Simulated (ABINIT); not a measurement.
Planning a run of ABINIT 10.8.3.22 (patched build) on Ba2H3I (P-3m1). The input:

```
acell 3*1.0 Angstrom
rprim 
  4.536403231722 0.000000000020 0.000000000000
  -2.268201615878 3.928640440471 0.000000000000
  0.000000000000 0.000000000000 8.119554120000
ntypat 3
znucl 56 1 53
natom 6
typat 1 1 2 2 2 3
xred 
  0.666666666667 0.333333333333 0.684719380000
  0.333333333333 0.666666666667 0.315280620000
  0.666666666667 0.333333333333 0.356100520000
  0.333333333333 0.666666666667 0.643899480000
  0.000000000000 0.000000000000 0.500000000000
  0.000000000000 0.000000000000 0.000000000000
pp_dirpath "pseudos"
pseudos "Ba.upf, H.upf, I.upf"
ecut 31
ngkpt 3 3 1
nshiftk 1
shiftk 0 0 0
kptopt 1
chksymbreak 0
istwfk *1
occopt 1
irdwfk 1
optdriver 3
nband 124
ecuteps 4.5
inclvkb 2
awtr 1
symchi 1
gwcalctyp 1
nfreqre 0
nfreqim 16
indata_prefix "in"
outdata_prefix "out"
tmpdata_prefix "tmp"
```

```sh
abinit run.abi > log
```

**Question.** Estimate wall time and host memory on 1 MPI rank of Arm Neoverse V1, shared host.

It took 2 min; on shared hardware allow 59 s to 3.9 min. Peak host memory was 0.4 GiB.

[Paths, hosts, dates, memory and timing lines, banners, echoed tables and standing remarks are left out of the program output.]

[Logs are printed without paths, hosts, clocks, repeated set-up lines and the standing remarks that a program may print on its own settings, such as how far it seeks lower states.]

[Runs of the session that timed out or met a known fault of the program may be left out.]

[Hosts, paths, dates, database ids (printed as entryN), source tags and the programs' standing remarks are cut or masked in the printed files.]

[G0W0 gaps are taken among the corrected bands and points alone; a level outside them can change the order at an edge.]

[Where the unnamed code stands beside ABINIT at settings called matched, ABINIT's density can come from a denser mesh and the files from another edition; pairs whose starting gaps differed by over 0.03 eV were left out, so agreement reads better than it is.]
